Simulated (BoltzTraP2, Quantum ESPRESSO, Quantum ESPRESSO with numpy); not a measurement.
# BP: Seebeck coefficient, 600 K against p-type doping, fitted and tested on a withheld row

System: BP, 1 B and 1 P in the cell, space group F-43m. Cell as run: a = 3.209, b = 3.209, c = 3.209 Å, angles 60.0, 60.0, 60.0°, 2 atoms. From the study “Carriers in BP”.

Method: DFT LDA, scalar-relativistic, plane waves, PseudoDojo norm-conserving pseudopotentials (Quantum ESPRESSO 7.5). Settings shared by all rows: cutoff 76 Ry. Semilocal functionals usually give gaps that are too small, and light masses that are too light along with them. Without spin–orbit coupling the valence top is threefold; the coupling would split off one band and change the heavy-hole masses.

Boltzmann transport in rigid bands with a constant relaxation time, without phonon drag. Mean of the diagonal.

Computed values, one withheld:

```
p-type doping (cm⁻³)  Seebeck coefficient, 600 K (μV/K)
            1.000e17                                  ?
            1.000e18                              617.7
            3.000e18                              523.2
            1.000e19                              419.9
            3.000e19                              326.4
            1.000e20                              226.4
            3.000e20                              141.5
            1.000e21                               72.3
```

Fit the rows given and predict the Seebeck coefficient, 600 K at p-type doping = 1.000e17 cm⁻³.

**Law.** For a non-degenerate semiconductor the Seebeck coefficient moves by (k/e) ln 10 = 198 μV/K for each decade of carriers, a straight line in log10 n. Only rows with |S| over 200 μV/K (a picked bound, near the onset of degeneracy) and past any maximum of |S| are used. In symbols, S = c0 + c1 log10 n, with Seebeck coefficient, 600 K in μV/K.

**Fit.** Least squares on 5 rows: the means are 18.9908 for log10 n and 422.72 for the value; the sums about the means are Sxx = 2.50063 and Sxy = -489.796. So c1 = Sxy/Sxx = -195.869 and c0 = 422.72 − c1 × 18.9908 = 4142.42.

```
p-type doping (cm⁻³)  log10 n  computed     fit  computed − fit
            1.000e18       18     617.7  616.78            0.92
            3.000e18   18.477     523.2  523.35           -0.15
            1.000e19       19     419.9  420.91           -1.01
            3.000e19   19.477     326.4  327.48           -1.08
            1.000e20       20     226.4  225.04            1.36
```

The slope is -196 μV/K a decade, 99 % of the non-degenerate 198.

**Prediction.** At p-type doping = 1.000e17 cm⁻³, log10 n = 17, so the law predicts 812.65 μV/K. The computed value is 815.9 μV/K, 3.25 above the prediction (0.4 % of it). The row lies beyond the fitted rows, so this is an extrapolation. The miss is 3.3 times the rms residual of the fit, 0.99.

Wall times in the study that this comes from, which may hold more runs than are used here (Quantum ESPRESSO's pw.x, LDA, BP, 2 atoms, cutoff 76 Ry), all on 8 MPI ranks of Arm Neoverse V1, shared host:

| run | k-mesh | dense mesh | runs | wall time |
| --- | --- | --- | --- | --- |
| SCF | 6×6×6 | – | 1 | 1.3 s |
| SCF | 10×10×10 | – | 1 | 2.7 s |
| states at fixed density | 24×24×24 | 24×24×24 | 1 | 17 s |
| bands at fixed density | – | – | 3 | 1.9 to 6.2 s each |

Each time is that of one step. Some steps read the files of earlier runs, which need not all be listed here.

[Launcher and loader lines and one remark on files are left out of these logs.]

[Logs are printed without paths, hosts, clocks, repeated set-up lines and the standing remarks that a program may print on its own settings, such as how far it seeks lower states.]

[Hosts, paths, dates, database ids (printed as entryN), source tags and the programs' standing remarks are cut or masked in the printed files.]
